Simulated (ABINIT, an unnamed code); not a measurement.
# P2Ru (Pnnm): G0W0 on several meshes in ABINIT

Aim: the GW shift of P2Ru (Pnnm) against the k mesh.

Program: ABINIT 10.8.3. Level of theory: LDA and many-body steps on it, plane waves. Results are calculated unless marked as measured.

### 1. The starting structure

The structure is orthorhombic, space group Pnnm (No. 58). Conventional cell: a = 5.117 Å, b = 5.891 Å, c = 2.871 Å, α = 90.00°, β = 90.00°, γ = 90.00°. Nearest to P lie 1 P at 2.23 Å and 3 Ru at 2.35 to 2.37 Å. Ru has 6 P at 2.35 to 2.37 Å nearest. Farther neighbours are not listed.

As a file:

```cif
data_structure
_symmetry_space_group_name_H-M 'P 1'
_symmetry_Int_Tables_number 1
_cell_length_a 5.1169
_cell_length_b 5.8915
_cell_length_c 2.8709
_cell_angle_alpha 90.000
_cell_angle_beta 90.000
_cell_angle_gamma 90.000
_cell_volume 86.55
loop_
_atom_site_label
_atom_site_type_symbol
_atom_site_fract_x
_atom_site_fract_y
_atom_site_fract_z
_atom_site_occupancy
P1 P 0.16170 0.37270 0.00000 1
P2 P 0.83830 0.62730 0.00000 1
P3 P 0.66170 0.12730 0.50000 1
P4 P 0.33830 0.87270 0.50000 1
Ru5 Ru 0.00000 0.00000 0.00000 1
Ru6 Ru 0.50000 0.50000 0.50000 1
```

The cell and positions come from the Crystallography Open Database and are kept as given unless a step says otherwise.

### 2. Empty states on the mesh, 4×2×4 mesh, 447 bands

This step: ABINIT 10.8.3; DFT, LDA, plane waves, norm-conserving pseudopotentials.

The sums over transitions need many empty states on a uniform mesh; this step solves for them.

run.abi

```
acell 3*1.0 Angstrom
rprim 
  5.116900000000 0.000000000000 0.000000000000
  0.000000000000 5.891500000000 0.000000000000
  0.000000000000 0.000000000000 2.870900000000
ntypat 2
znucl 15 44
natom 6
typat 1 1 1 1 2 2
xred 
  0.161700000000 0.372700000000 0.000000000000
  0.838300000000 0.627300000000 0.000000000000
  0.661700000000 0.127300000000 0.500000000000
  0.338300000000 0.872700000000 0.500000000000
  0.000000000000 0.000000000000 0.000000000000
  0.500000000000 0.500000000000 0.500000000000
pp_dirpath "pseudos"
pseudos "P.upf, Ru.upf"
ecut 40
ngkpt 4 2 4
nshiftk 1
shiftk 0 0 0
kptopt 1
chksymbreak 0
iscf -2
irdden 1
istwfk *1
nband 447
nbdbuf 40
tolwfr 1e-09
nstep 60
prtvol 0
indata_prefix "in"
outdata_prefix "out"
tmpdata_prefix "tmp"
```

Command:

```bash
$ OMP_NUM_THREADS=1 mpirun -n 16 abinit run.abi > log
```

Numbers of over 12 decimals in the logs are rounded to 6 here.

The log of the run:

```text
.Version 10.8.3 of ABINIT. v10.8.2 released Aug 2026.

 Symmetries : space group Pn n m (# 58); Bravais oP (primitive ortho.)
[... echo of the input left out ...]
== DATASET  1 ==================================================================
-   mpi_nproc: 16, omp_nthreads: 1 (-1 if OMP is not activated)
-    --> not optimal distribution: autoparal keyword recommended in input file <--

--- !DatasetInfo
iteration_state: {dtset: 1, }
dimensions: {natom: 6, nkpt: 18, mband: 447, nsppol: 1, nspinor: 1, nspden: 1, mpw: 7104, }
cutoff_energies: {ecut:  40.0, pawecutdg:  -1.0, }
[...]
5.79848    5.80156    5.80304    5.80482    5.82078    5.82485    5.83085    5.83151
   5.84063    5.84535    5.85720    5.86755    5.87869    5.88330    5.88421    5.88658
   5.89022    5.92273    5.92417    5.92632    5.92934    5.94131    5.97159
 prteigrs : prtvol=0 or 1, do not print more k-points.

== END DATASET(S) ==============================================================
================================================================================

 -outvars: echo values of variables after computation  --------
            nband         447
             nkpt          18
          spgroup          58
 [... the other variables as echoed above ...]

 Calculation completed.
```

The job ended after 6.4 min (16 MPI ranks of Arm Neoverse V2, shared host; peak memory 2 GiB).

Numbers from this step:

* gap: 0.4607 eV
* k of the valence top: 0, 0.5, 0.5
* k of the conduction bottom: 0, 0, 0.25
* least direct gap: 1.336 eV
* k points computed: 18
* lowest point of the top converged band, above the valence top: 138.2085 eV

On this mesh the gap is 0.461 eV.

The density comes from a self-consistent run that is not shown.

### 3. Screening, 4×2×4 mesh, 181 bands, screening to 176.9 eV

The RPA dielectric matrix is built and inverted for each q.

This step: RPA screening on LDA, plane waves, norm-conserving pseudopotentials.

run.abi: that of step 2 with these lines changed.

```diff
@@ -24,10 +24,11 @@
 chksymbreak 0
-iscf -2
-irdden 1
 istwfk *1
-nband 447
-nbdbuf 40
-tolwfr 1e-09
-nstep 60
-prtvol 0
+occopt 1
+irdwfk 1
+optdriver 3
+nband 181
+ecuteps 6.5
+inclvkb 2
+awtr 1
+symchi 1
 indata_prefix "in"
```

The log of the run:

```text
.Version 10.8.3 of ABINIT. v10.8.2 released Aug 2026.

 Symmetries : space group Pn n m (# 58); Bravais oP (primitive ortho.)
[... echo of the input left out ...]
== DATASET  1 ==================================================================
-   mpi_nproc: 16, omp_nthreads: 1 (-1 if OMP is not activated)

--- !DatasetInfo
iteration_state: {dtset: 1, }
dimensions: {natom: 6, nkpt: 18, mband: 181, nsppol: 1, nspinor: 1, nspden: 1, mpw: 7104, }
cutoff_energies: {ecut:  40.0, pawecutdg:  -1.0, }
electrons: {nelect:   5.20000000E+01, charge:   0.00000000E+00, occopt:   1.00000000E+00, tsmear:   1.00000000E-02, }

 SCREENING: Calculation of the susceptibility and dielectric matrices

 Based on a program developped by R.W. Godby, V. Olevano, G. Onida, and L. Reining.
 Incorporated in ABINIT by V. Olevano, G.-M. Rignanese, and M. Torrent.
.Using double precision arithmetic ; gwpc =  8

[... cell and pseudopotentials left out ...]
--------------------------------------------------------------------------------

 ==== K-mesh for the wavefunctions ====
 Number of points in the irreducible wedge :    18
[... list of points left out ...]
 Together with  8 symmetry operations and time-reversal symmetry
 yields    32 points in the full Brillouin Zone.

 ==== Q-mesh for the screening function ====
 Number of points in the irreducible wedge :    18
[... list of points left out ...]
 Together with  8 symmetry operations and time-reversal symmetry
 yields    32 points in the full Brillouin Zone.

 setmesh: FFT mesh size selected  =    48x   54x   30
          total number of points  =        77760

 vcoul_init : cutoff-mode = AUXILIARY_FUNCTION
 q-points for optical limit:   1
     1)      0.000010    0.000020    0.000030

- screening: taking advantage of time-reversal symmetry
- Maximum band index for partially occupied states nbvw = 26
- Remaining bands to be divided among processors   nbcw = 155
- Number of bands treated by each node ~9

 Number of electrons calculated from density =   52.0000; Expected =   52.0000
 average of density, n =  0.089034
 r_s =    1.3893
 omega_plasma =   28.7828 [eV]

 calculating chi0 at frequencies [eV] :
  1    0.000000E+00    0.000000E+00
  2    0.000000E+00    2.878283E+01

--------------------------------------------------------------------------------
  q-point number  1        q = ( 0.000000, 0.000000, 0.000000) [r.l.u.]
--------------------------------------------------------------------------------
[... chi0 elements left out ...]
 For q-point:  0.000010 0.000020 0.000030
  dielectric constant =  14.6052
  dielectric constant without local fields =  15.4881

  Average fulfillment of the sum rule on Im[epsilon] for q-point    1 :     73.83  [%]
[... wings left out ...]
  q-point number  2        q = ( 0.250000, 0.000000, 0.000000) [r.l.u.]
--------------------------------------------------------------------------------
[... chi0 elements left out ...]
  Average fulfillment of the sum rule on Im[epsilon] for q-point    2 :     82.69  [%]

 [... 16 further q-points ...]
```

It took 3.8 min on 16 MPI ranks; peak memory 15 GiB.

Numbers from this step:

```yaml
eps_infinity_with_local_fields_on_this_mesh_along_the_program_s_q_direction: 14.61
the_same_without_local_fields: 15.49
plasma_frequency: 28.78 eV
plane_waves_in_the_screening_matrix: 449
```

Local fields lower ε∞ by 6 %. On a Γ-centred mesh this coarse the value itself is usually too large, while a short band sum pulls it down.

### 4. 4×2×4

The self-energy is evaluated for the states that the input lists, and the levels follow from it, in one-shot runs by the linearised quasiparticle equation.

This step: G0W0 on LDA, plane waves, norm-conserving pseudopotentials.

run.abi: that of step 3 with these lines changed.

```diff
@@ -27,8 +27,19 @@
 irdwfk 1
-optdriver 3
+optdriver 4
 nband 181
+gwcalctyp 0
+ecutsigx 40
+symsigma 1
+nkptgw 3
+kptgw 
+  0.0000000000 0.5000000000 0.5000000000
+  0.0000000000 0.0000000000 0.2500000000
+  0.0000000000 0.0000000000 0.0000000000
+bdgw 
+  25 28
+  25 28
+  25 28
 ecuteps 6.5
-inclvkb 2
-awtr 1
-symchi 1
+irdscr 1
+ppmodel 1
 indata_prefix "in"
```

The log of the run:

```text
.Version 10.8.3 of ABINIT. v10.8.2 released Aug 2026.

 Symmetries : space group Pn n m (# 58); Bravais oP (primitive ortho.)
[... echo of the input left out ...]
== DATASET  1 ==================================================================
-   mpi_nproc: 16, omp_nthreads: 1 (-1 if OMP is not activated)

--- !DatasetInfo
iteration_state: {dtset: 1, }
dimensions: {natom: 6, nkpt: 18, mband: 181, nsppol: 1, nspinor: 1, nspden: 1, mpw: 7104, }
cutoff_energies: {ecut:  40.0, pawecutdg:  -1.0, }
electrons: {nelect:   5.20000000E+01, charge:   0.00000000E+00, occopt:   1.00000000E+00, tsmear:   1.00000000E-02, }

 SIGMA: Calculation of the GW corrections

 Based on a program developped by R.W. Godby, V. Olevano, G. Onida, and L. Reining.
 Incorporated in ABINIT by V. Olevano, G.-M. Rignanese, and M. Torrent.
.Using double precision arithmetic ; gwpc =  8

[... cell and pseudopotentials left out ...]
--------------------------------------------------------------------------------

 ==== K-mesh for the wavefunctions ====
 Number of points in the irreducible wedge :    18
[... list of points left out ...]
 Together with  8 symmetry operations and time-reversal symmetry
 yields    32 points in the full Brillouin Zone.

 ==== Q-mesh for screening function ====
 Number of points in the irreducible wedge :    18
[... list of points left out ...]
 Together with  8 symmetry operations and time-reversal symmetry
 yields    32 points in the full Brillouin Zone.

 vcoul_init : cutoff-mode = AUXILIARY_FUNCTION
 q-points for optical limit:   1
     1)      0.000010    0.000020    0.000030
 setmesh: FFT mesh size selected  =    60x   64x   32
          total number of points  =       122880

 Number of electrons calculated from density =   52.0000; Expected =   52.0000
 average of density, n =  0.089034
 r_s =    1.3893
 omega_plasma =   28.7828 [eV]

 === KS Band Gaps ===
  >>>> For spin  1
   Minimum direct gap =   1.3356 [eV], located at k-point      :   0.0000  0.5000  0.5000
   Fundamental gap    =   0.4606 [eV], Top of valence bands at :   0.0000  0.5000  0.5000
                                       Bottom of conduction at :   0.0000  0.0000  0.2500
 SIGMA fundamental parameters:
 PLASMON POLE MODEL  1
 number of plane-waves for SigmaX                 7043
 number of plane-waves for SigmaC and W            449
 number of plane-waves for wavefunctions          7043
 number of bands                                   181
 number of independent spin polarizations            1
 number of spinorial components                      1
 number of k-points in IBZ                          18
 number of q-points in IBZ                          18
 number of symmetry operations                       8
 number of k-points in BZ                           32
 number of q-points in BZ                           32
 number of frequencies for dSigma/dE                 9
 frequency step for dSigma/dE [eV]                0.25
 number of omega for Sigma on real axis              0
 max omega for Sigma on real axis  [eV]           0.00
 zcut for avoiding poles [eV]                     0.10

 EPSILON^-1 parameters (SCR file):
 dimension of the eps^-1 matrix on file            449
 dimension of the eps^-1 matrix used               449
 number of plane-waves for wavefunctions          7043
 number of bands                                   181
 number of q-points in IBZ                          18
 number of frequencies                               2
 number of real frequencies                          1
 number of imag frequencies                          1

 matrix elements of self-energy operator (all in [eV])

 Perturbative Calculation

--- !SelfEnergy_ee
iteration_state: {dtset: 1, }
kpoint     : [   0.000,    0.500,    0.500, ]
spin       : 1
KS_gap     :    1.336
QP_gap     :    2.464
Delta_QP_KS:    1.128
data: !SigmaeeData |
     Band     E0 <VxcDFT>   SigX SigC(E0)      Z dSigC/dE  Sig(E)    E-E0       E
       25  10.503 -13.249 -14.822   1.235   0.797  -0.255 -13.518  -0.269  10.234
       26  10.503 -13.249 -14.822   1.235   0.797  -0.255 -13.518  -0.269  10.234
       27  11.838 -19.937 -15.807  -3.016   0.772  -0.295 -19.078   0.860  12.698
       28  11.838 -19.937 -15.807  -3.016   0.772  -0.295 -19.078   0.860  12.698

--- !SelfEnergy_ee
iteration_state: {dtset: 1, }
kpoint     : [   0.000,    0.000,    0.250, ]
spin       : 1
KS_gap     :    1.342
QP_gap     :    2.030
Delta_QP_KS:    0.688
data: !SigmaeeData |
     Band     E0 <VxcDFT>   SigX SigC(E0)      Z dSigC/dE  Sig(E)    E-E0       E
       25   9.444 -16.029 -17.715   1.930   0.786  -0.272 -15.837   0.191   9.635
       26   9.621 -14.830 -16.920   2.035   0.786  -0.273 -14.873  -0.043   9.577
[...]
--- !SelfEnergy_ee
iteration_state: {dtset: 1, }
kpoint     : [   0.000,    0.000,    0.000, ]
spin       : 1
KS_gap     :    1.832
QP_gap     :    1.317
Delta_QP_KS:   -0.515
data: !SigmaeeData |
     Band     E0 <VxcDFT>   SigX SigC(E0)      Z dSigC/dE  Sig(E)    E-E0       E
[...]
26  10.237 -20.759 -24.117   4.073   0.765  -0.308 -20.212   0.547  10.784
       27  12.069 -12.396  -8.812  -3.544   0.792  -0.263 -12.365   0.032  12.100
       28  13.580 -12.538  -8.136  -4.343   0.785  -0.274 -12.492   0.046  13.626

== END DATASET(S) ==============================================================
================================================================================

 -outvars: echo values of variables after computation  --------
           etotal      0.0000000000E+00
            nband         181
             nkpt          18
          spgroup          58
 [... the other variables as echoed above ...]

 Calculation completed.
```

Elapsed: 28 s, on 16 MPI ranks; peak memory 9.4 GiB.

This step gave:

- G0W0 gap on the points computed: 0.8230 eV
- starting gap on the mesh: 0.4607 eV
- k of the valence top: 0, 0, 0
- k of the conduction bottom: 0, 0, 0.25
- Z at the valence top: 0.765
- Z at the conduction bottom: 0.778
- least direct G0W0 gap on the computed points: 1.316 eV

The gap on the mesh goes from 0.46 eV to 0.82 eV, a correction of +0.36 eV.

### 5. Empty states on the mesh, 2×2×4 mesh, 199 bands

This step: DFT, LDA, plane waves, norm-conserving pseudopotentials.

run.abi: that of step 4 with these lines changed.

```diff
@@ -19,3 +19,3 @@
 ecut 40
-ngkpt 4 2 4
+ngkpt 2 2 4
 nshiftk 1
@@ -24,22 +24,10 @@
 chksymbreak 0
+iscf -2
+irdden 1
 istwfk *1
-occopt 1
-irdwfk 1
-optdriver 4
-nband 181
-gwcalctyp 0
-ecutsigx 40
-symsigma 1
-nkptgw 3
-kptgw 
-  0.0000000000 0.5000000000 0.5000000000
-  0.0000000000 0.0000000000 0.2500000000
-  0.0000000000 0.0000000000 0.0000000000
-bdgw 
-  25 28
-  25 28
-  25 28
-ecuteps 6.5
-irdscr 1
-ppmodel 1
+nband 199
+nbdbuf 18
+tolwfr 1e-09
+nstep 60
+prtvol 0
 indata_prefix "in"
```

Command:

```bash
$ OMP_NUM_THREADS=1 mpirun -n 12 abinit run.abi > log
```

The log of the run:

```text
.Version 10.8.3 of ABINIT. v10.8.2 released Aug 2026.

 Symmetries : space group Pn n m (# 58); Bravais oP (primitive ortho.)
[... echo of the input left out ...]
== DATASET  1 ==================================================================
-   mpi_nproc: 12, omp_nthreads: 1 (-1 if OMP is not activated)

--- !DatasetInfo
iteration_state: {dtset: 1, }
dimensions: {natom: 6, nkpt: 12, mband: 199, nsppol: 1, nspinor: 1, nspden: 1, mpw: 7104, }
cutoff_energies: {ecut:  40.0, pawecutdg:  -1.0, }
[...]
2.99894    3.01765    3.04591    3.04692    3.05018    3.05691    3.07059    3.07094
   3.08851    3.11070    3.11339    3.11388    3.12220    3.12905    3.13413    3.14085
   3.14591    3.16569    3.17555    3.20069    3.23069    3.23460    3.24228
 prteigrs : prtvol=0 or 1, do not print more k-points.

== END DATASET(S) ==============================================================
================================================================================

 -outvars: echo values of variables after computation  --------
            nband         199
             nkpt          12
          spgroup          58
 [... the other variables as echoed above ...]

 Calculation completed.
```

Wall time 58 s (12 MPI ranks); peak memory 1.3 GiB; 12 min of CPU time.

Numbers from this step:

```
gap                                                           : 0.4607 eV
k of the valence top                                          : 0, 0.5, 0.5
k of the conduction bottom                                    : 0, 0, 0.25
least direct gap                                              : 1.336 eV
k points computed                                             : 12
lowest point of the top converged band, above the valence top : 71.2949 eV
```

On this mesh the gap is 0.461 eV.

### 6. Screening, 2×2×4 mesh, 181 bands, screening to 176.9 eV

This step: RPA screening on LDA, plane waves, norm-conserving pseudopotentials.

run.abi: that of step 5 with these lines changed.

```diff
@@ -24,10 +24,11 @@
 chksymbreak 0
-iscf -2
-irdden 1
 istwfk *1
-nband 199
-nbdbuf 18
-tolwfr 1e-09
-nstep 60
-prtvol 0
+occopt 1
+irdwfk 1
+optdriver 3
+nband 181
+ecuteps 6.5
+inclvkb 2
+awtr 1
+symchi 1
 indata_prefix "in"
```

Command:

```bash
$ OMP_NUM_THREADS=1 mpirun -n 16 abinit run.abi > log
```

The log of the run:

```text
.Version 10.8.3 of ABINIT. v10.8.2 released Aug 2026.

 Symmetries : space group Pn n m (# 58); Bravais oP (primitive ortho.)
[... echo of the input left out ...]
== DATASET  1 ==================================================================
-   mpi_nproc: 16, omp_nthreads: 1 (-1 if OMP is not activated)

--- !DatasetInfo
iteration_state: {dtset: 1, }
dimensions: {natom: 6, nkpt: 12, mband: 181, nsppol: 1, nspinor: 1, nspden: 1, mpw: 7104, }
cutoff_energies: {ecut:  40.0, pawecutdg:  -1.0, }
electrons: {nelect:   5.20000000E+01, charge:   0.00000000E+00, occopt:   1.00000000E+00, tsmear:   1.00000000E-02, }

 SCREENING: Calculation of the susceptibility and dielectric matrices

 Based on a program developped by R.W. Godby, V. Olevano, G. Onida, and L. Reining.
 Incorporated in ABINIT by V. Olevano, G.-M. Rignanese, and M. Torrent.
.Using double precision arithmetic ; gwpc =  8

[... cell and pseudopotentials left out ...]
--------------------------------------------------------------------------------

 ==== K-mesh for the wavefunctions ====
 Number of points in the irreducible wedge :    12
[... list of points left out ...]
 Together with  8 symmetry operations and time-reversal symmetry
 yields    16 points in the full Brillouin Zone.

 ==== Q-mesh for the screening function ====
 Number of points in the irreducible wedge :    12
[... list of points left out ...]
 Together with  8 symmetry operations and time-reversal symmetry
 yields    16 points in the full Brillouin Zone.

 setmesh: FFT mesh size selected  =    48x   54x   30
          total number of points  =        77760

 vcoul_init : cutoff-mode = AUXILIARY_FUNCTION
 q-points for optical limit:   1
     1)      0.000010    0.000020    0.000030

- screening: taking advantage of time-reversal symmetry
- Maximum band index for partially occupied states nbvw = 26
- Remaining bands to be divided among processors   nbcw = 155
- Number of bands treated by each node ~9

 Number of electrons calculated from density =   52.0000; Expected =   52.0000
 average of density, n =  0.089034
 r_s =    1.3893
 omega_plasma =   28.7828 [eV]

 calculating chi0 at frequencies [eV] :
  1    0.000000E+00    0.000000E+00
  2    0.000000E+00    2.878283E+01

--------------------------------------------------------------------------------
  q-point number  1        q = ( 0.000000, 0.000000, 0.000000) [r.l.u.]
--------------------------------------------------------------------------------
[... chi0 elements left out ...]
 For q-point:  0.000010 0.000020 0.000030
  dielectric constant =  15.9599
  dielectric constant without local fields =  16.9008

  Average fulfillment of the sum rule on Im[epsilon] for q-point    1 :     73.84  [%]
[... wings left out ...]
  q-point number  2        q = ( 0.500000, 0.000000, 0.000000) [r.l.u.]
--------------------------------------------------------------------------------
[... chi0 elements left out ...]
  Average fulfillment of the sum rule on Im[epsilon] for q-point    2 :     79.17  [%]

 [... 10 further q-points ...]
```

Elapsed: 92 s, on 16 MPI ranks; peak memory 11 GiB; 24 min of CPU time.

Numbers from this step:

* ε∞ with local fields, on this mesh, along the program's q direction: 15.96
* the same without local fields: 16.90
* plasma frequency: 28.78 eV
* plane waves in the screening matrix: 449

[end of part 1 of 2]

[Paths, hosts, dates, memory and timing lines, banners, echoed tables and standing remarks are left out of the program output.]

[Logs are printed without paths, hosts, clocks, repeated set-up lines and the standing remarks that a program may print on its own settings, such as how far it seeks lower states.]

[Runs of the session that timed out or met a known fault of the program may be left out.]

[Hosts, paths, dates, database ids (printed as entryN), source tags and the programs' standing remarks are cut or masked in the printed files.]

[G0W0 gaps are taken among the corrected bands and points alone; a level outside them can change the order at an edge.]

[Where the unnamed code stands beside ABINIT at settings called matched, ABINIT's density can come from a denser mesh and the files from another edition; pairs whose starting gaps differed by over 0.03 eV were left out, so agreement reads better than it is.]
